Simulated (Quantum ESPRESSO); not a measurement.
## As2Pt (Sperrylite): parallel and opposed starts

A self-consistent run ends on one state, which hangs on the start. Several orders of As2Pt (Sperrylite) are started in Quantum ESPRESSO and their energies compared.

Method: LDA; plane waves with GBRV 1.5 LDA potentials, no spin-orbit coupling, in Quantum ESPRESSO 7.5.

## 1. The starting structure

Symmetry: Pa-3, No. 205, cubic system. The conventional cell has a = 5.966 Å, b = 5.966 Å, c = 5.966 Å, α = 90.00°, β = 90.00°, γ = 90.00°. Nearest to As lie 1 As at 2.42 Å and 3 Pt at 2.49 Å. Nearest to Pt lie 6 As at 2.49 Å. Farther neighbours are not listed.

The cell comes from the Crystallography Open Database.

## 2. Start 1: ferro ++++

The signs are those of the starting moments on the seeded atoms, the atoms that are given a moment.

Contents of pw.in:

```
&CONTROL
  calculation = 'scf'
  prefix = 'pwscf'
  outdir = './tmp'
  pseudo_dir = './pseudo'
  disk_io = 'nowf'
/
&SYSTEM
  ibrav = 0
  nat = 12
  ntyp = 2
  ecutwfc = 40
  ecutrho = 280
  nbnd = 69
  occupations = 'smearing'
  smearing = 'fd'
  degauss = 0.00734986
  nspin = 2
  starting_magnetization(1) = 0
  starting_magnetization(2) = 0.0375
/
&ELECTRONS
  conv_thr = 2.4d-08
  electron_maxstep = 150
  mixing_beta = 0.3
/
ATOMIC_SPECIES
As     74.9216 as_lda_v1.uspp.F.UPF
Pt    195.0840 pt_lda_v1.4.uspp.F.UPF
CELL_PARAMETERS angstrom
   5.9665000000    0.0000000000    0.0000000000
   0.0000000000    5.9665000000    0.0000000000
   0.0000000000    0.0000000000    5.9665000000
ATOMIC_POSITIONS crystal
As      0.3830000000    0.3830000000    0.3830000000
As      0.1170000000    0.6170000000    0.8830000000
As      0.8830000000    0.1170000000    0.6170000000
As      0.6170000000    0.8830000000    0.1170000000
As      0.6170000000    0.6170000000    0.6170000000
As      0.8830000000    0.3830000000    0.1170000000
As      0.1170000000    0.8830000000    0.3830000000
As      0.3830000000    0.1170000000    0.8830000000
Pt      0.0000000000    0.0000000000    0.0000000000
Pt      0.5000000000    0.0000000000    0.5000000000
Pt      0.5000000000    0.5000000000    0.0000000000
Pt      0.0000000000    0.5000000000    0.5000000000
K_POINTS automatic
4 4 4 0 0 0
```

Run with:

```sh
$ OMP_NUM_THREADS=1 mpirun -n 4 pw.x -nk 4 -in pw.in > pw.out
```

Log:

```text
Program PWSCF v.7.5 starts

     Message from routine setup:
     using ibrav=0 with symmetry is DISCOURAGED, use correct ibrav instead

     K-points division:     npool     =       4
     Subspace diagonalization in iterative solution of the eigenvalue problem:

     G-vector sticks info
     --------------------
     sticks:   dense  smooth     PW     G-vecs:    dense   smooth      PW
     Sum        2837    1617    481               113369    49029    7689

     Using Slab Decomposition

     bravais-lattice index     =            0
     lattice parameter (alat)  =      11.2751  a.u.
     unit-cell volume          =    1433.3608 (a.u.)^3
     number of atoms/cell      =           12
     number of atomic types    =            2
     number of electrons       =       104.00
     number of Kohn-Sham states=           69
     kinetic-energy cutoff     =      40.0000  Ry
     charge density cutoff     =     280.0000  Ry
     scf convergence threshold =      2.4E-08
     mixing beta               =       0.3000
     number of iterations used =            8  plain     mixing
     Exchange-correlation=  SLA  PZ   NOGX NOGC
                           (   1   1   0   0   0   0   0)

     celldm(1)=  11.275051  celldm(2)=   0.000000  celldm(3)=   0.000000
     celldm(4)=   0.000000  celldm(5)=   0.000000  celldm(6)=   0.000000

     crystal axes: (cart. coord. in units of alat)
               a(1) = (   1.000000   0.000000   0.000000 )
               a(2) = (   0.000000   1.000000   0.000000 )
               a(3) = (   0.000000   0.000000   1.000000 )

     reciprocal axes: (cart. coord. in units 2 pi/alat)
               b(1) = (  1.000000  0.000000  0.000000 )
               b(2) = (  0.000000  1.000000  0.000000 )
               b(3) = (  0.000000  0.000000  1.000000 )

     PseudoPot. # 1 for As read from file:
     as_lda_v1.uspp.F.UPF
     Pseudo is Ultrasoft + core correction, Zval =  5.0
     Generated by new atomic code, or converted to UPF format
     Using radial grid of  875 points,  6 beta functions with:
                l(1) =   0
                l(2) =   0
                l(3) =   1
                l(4) =   1
                l(5) =   2
                l(6) =   2
     Q(r) pseudized with  8 coefficients,  rinner =    1.300   1.300   1.300
                                                       1.300   1.300

     PseudoPot. # 2 for Pt read from file:
     pt_lda_v1.4.uspp.F.UPF
     Pseudo is Ultrasoft + core correction, Zval = 16.0
     Generated by new atomic code, or converted to UPF format
     Using radial grid of  985 points,  6 beta functions with:
                l(1) =   0
                l(2) =   0
                l(3) =   1
                l(4) =   1
                l(5) =   2
                l(6) =   2
     Q(r) pseudized with  8 coefficients,  rinner =    1.300   1.300   1.300
                                                       1.300   1.300

     atomic species   valence    mass     pseudopotential
     As                5.00    74.92160     As( 1.00)
     Pt               16.00   195.08400     Pt( 1.00)

     Starting magnetic structure
     atomic species   magnetization
     As              0.000
     Pt              0.037

     24 Sym. Ops., with inversion, found (18 have fractional translation)

   Cartesian axes

     site n.     atom                  positions (alat units)
         1        As     tau(   1) = (   0.3830000   0.3830000   0.3830000  )
         2        As     tau(   2) = (   0.1170000   0.6170000   0.8830000  )
         3        As     tau(   3) = (   0.8830000   0.1170000   0.6170000  )
         4        As     tau(   4) = (   0.6170000   0.8830000   0.1170000  )
         5        As     tau(   5) = (   0.6170000   0.6170000   0.6170000  )
         6        As     tau(   6) = (   0.8830000   0.3830000   0.1170000  )
         7        As     tau(   7) = (   0.1170000   0.8830000   0.3830000  )
         8        As     tau(   8) = (   0.3830000   0.1170000   0.8830000  )
         9        Pt     tau(   9) = (   0.0000000   0.0000000   0.0000000  )
        10        Pt     tau(  10) = (   0.5000000   0.0000000   0.5000000  )
        11        Pt     tau(  11) = (   0.5000000   0.5000000   0.0000000  )
        12        Pt     tau(  12) = (   0.0000000   0.5000000   0.5000000  )

     number of k points=    11  Fermi-Dirac smearing, width (Ry)=  0.0073
                       cart. coord. in units 2pi/alat
        k(    1) = (   0.0000000   0.0000000   0.0000000), wk =   0.0156250
        k(    2) = (   0.0000000   0.0000000   0.2500000), wk =   0.0937500
        k(    3) = (   0.0000000   0.0000000  -0.5000000), wk =   0.0468750
        k(    4) = (   0.0000000   0.2500000   0.2500000), wk =   0.1875000
        k(    5) = (   0.0000000   0.2500000  -0.5000000), wk =   0.0937500
        [... 6 further k-points ...]

     Dense  grid:   113369 G-vectors     FFT dimensions: (  64,  64,  64)

     Smooth grid:    49029 G-vectors     FFT dimensions: (  48,  48,  48)

     Generating pointlists ...
     new r_m :   0.1672 (alat units)  1.8850 (a.u.) for type    1
     new r_m :   0.1721 (alat units)  1.9404 (a.u.) for type    2

     Initial potential from superposition of free atoms

     starting charge     101.9983, renormalised to     104.0000

     negative rho (up, down):  3.701E-01 3.431E-01
     Starting wfcs are   80 randomized atomic wfcs

     Self-consistent Calculation

     iteration #  1     ecut=    40.00 Ry     beta= 0.30
     Davidson diagonalization with overlap
     ethr =  1.00E-02,  avg # of iterations =  4.3

     negative rho (up, down):  3.489E-01 3.294E-01

     total energy              =   -1159.84825452 Ry
     estimated scf accuracy    <       8.93966513 Ry

     total magnetization       =     0.01 Bohr mag/cell
     absolute magnetization    =     0.52 Bohr mag/cell

     iteration #  2     ecut=    40.00 Ry     beta= 0.30
     Davidson diagonalization with overlap
     ethr =  8.60E-03,  avg # of iterations =  2.0

     negative rho (up, down):  3.468E-01 3.314E-01

     total energy              =   -1162.04605259 Ry
     estimated scf accuracy    <       1.00343682 Ry

     total magnetization       =     0.03 Bohr mag/cell
     absolute magnetization    =     0.29 Bohr mag/cell

     iteration #  3     ecut=    40.00 Ry     beta= 0.30
     Davidson diagonalization with overlap
     ethr =  9.65E-04,  avg # of iterations =  1.2

     negative rho (up, down):  3.322E-01 3.295E-01

     total energy              =   -1162.12275884 Ry
     estimated scf accuracy    <       0.09286569 Ry

     total magnetization       =     0.01 Bohr mag/cell
     absolute magnetization    =     0.27 Bohr mag/cell

     [... further iterations left out ...]

     iteration #  7     ecut=    40.00 Ry     beta= 0.30
     Davidson diagonalization with overlap
     ethr =  1.11E-06,  avg # of iterations =  5.8

     negative rho (up, down):  3.311E-01 3.310E-01

     total energy              =   -1162.14606895 Ry
     estimated scf accuracy    <       0.00008899 Ry

     total magnetization       =     0.00 Bohr mag/cell
     absolute magnetization    =     0.02 Bohr mag/cell

     iteration #  8     ecut=    40.00 Ry     beta= 0.30
     Davidson diagonalization with overlap
     ethr =  8.56E-08,  avg # of iterations =  3.0

     negative rho (up, down):  3.312E-01 3.311E-01

     total energy              =   -1162.14609604 Ry
     estimated scf accuracy    <       0.00000180 Ry

     total magnetization       =     0.00 Bohr mag/cell
     absolute magnetization    =     0.01 Bohr mag/cell

     iteration #  9     ecut=    40.00 Ry     beta= 0.30
     Davidson diagonalization with overlap
     ethr =  1.73E-09,  avg # of iterations =  7.8

     negative rho (up, down):  3.311E-01 3.311E-01

     total energy              =   -1162.14610094 Ry
     estimated scf accuracy    <       0.00000490 Ry

     total magnetization       =     0.00 Bohr mag/cell
     absolute magnetization    =     0.00 Bohr mag/cell

     iteration # 10     ecut=    40.00 Ry     beta= 0.30
     Davidson diagonalization with overlap
     ethr =  1.73E-09,  avg # of iterations =  2.0

     negative rho (up, down):  3.311E-01 3.311E-01

     Magnetic moment per site  (integrated on atomic sphere of radius R)
     atom   1 (R=0.167)  charge=  2.6255  magn= -0.0000
     atom   2 (R=0.167)  charge=  2.6255  magn= -0.0000
     atom   3 (R=0.167)  charge=  2.6255  magn= -0.0000
     atom   4 (R=0.167)  charge=  2.6255  magn= -0.0000
     atom   5 (R=0.167)  charge=  2.6255  magn= -0.0000
     atom   6 (R=0.167)  charge=  2.6255  magn= -0.0000
     atom   7 (R=0.167)  charge=  2.6255  magn= -0.0000
     atom   8 (R=0.167)  charge=  2.6255  magn= -0.0000
     atom   9 (R=0.172)  charge= 13.1247  magn=  0.0000
     atom  10 (R=0.172)  charge= 13.1247  magn=  0.0000
     atom  11 (R=0.172)  charge= 13.1247  magn=  0.0000
     atom  12 (R=0.172)  charge= 13.1247  magn=  0.0000

     End of self-consistent calculation

     [... lines left out ...]
     the Fermi energy is    12.2958 ev

!    total energy              =   -1162.14610183 Ry
     estimated scf accuracy    <       0.00000002 Ry
     smearing contrib. (-TS)   =      -0.00109649 Ry
     internal energy E=F+TS    =   -1162.14500534 Ry

     The total energy is F=E-TS. E is the sum of the following terms:
     one-electron contribution =    -268.08685254 Ry
     hartree contribution      =     195.83968001 Ry
     xc contribution           =    -476.62046328 Ry
     ewald contribution        =    -613.27736953 Ry

     total magnetization       =    -0.00 Bohr mag/cell
     absolute magnetization    =     0.00 Bohr mag/cell

     convergence has been achieved in  10 iterations

=------------------------------------------------------------------------------=
   JOB DONE.
=------------------------------------------------------------------------------=
```

Wall time 63 s (4 MPI ranks of Arm Neoverse V2, shared host); peak memory 0.81 GiB; 4.2 min of CPU time.

The spin moment in the atom's sphere vanishes on all atoms.

Numbers from this step:

```
smearing term TS       : 0.01492 eV
magnetization          : 0 μB
absolute magnetization : 0 μB
final state            : non-magnetic
```

(Continued in part 2 of 2.)

[Logs and program files are shortened in this print: banners, set-up blocks, solver, clock and traceback lines can be left out without a mark of their own.]

[Logs are printed without paths, hosts, clocks, repeated set-up lines and the standing remarks that a program may print on its own settings, such as how far it seeks lower states.]

[Hosts, paths, dates, database ids (printed as entryN), source tags and the programs' standing remarks are cut or masked in the printed files.]

[Where a cell is said to come from a database of computed structures, the database is the Materials Project.]
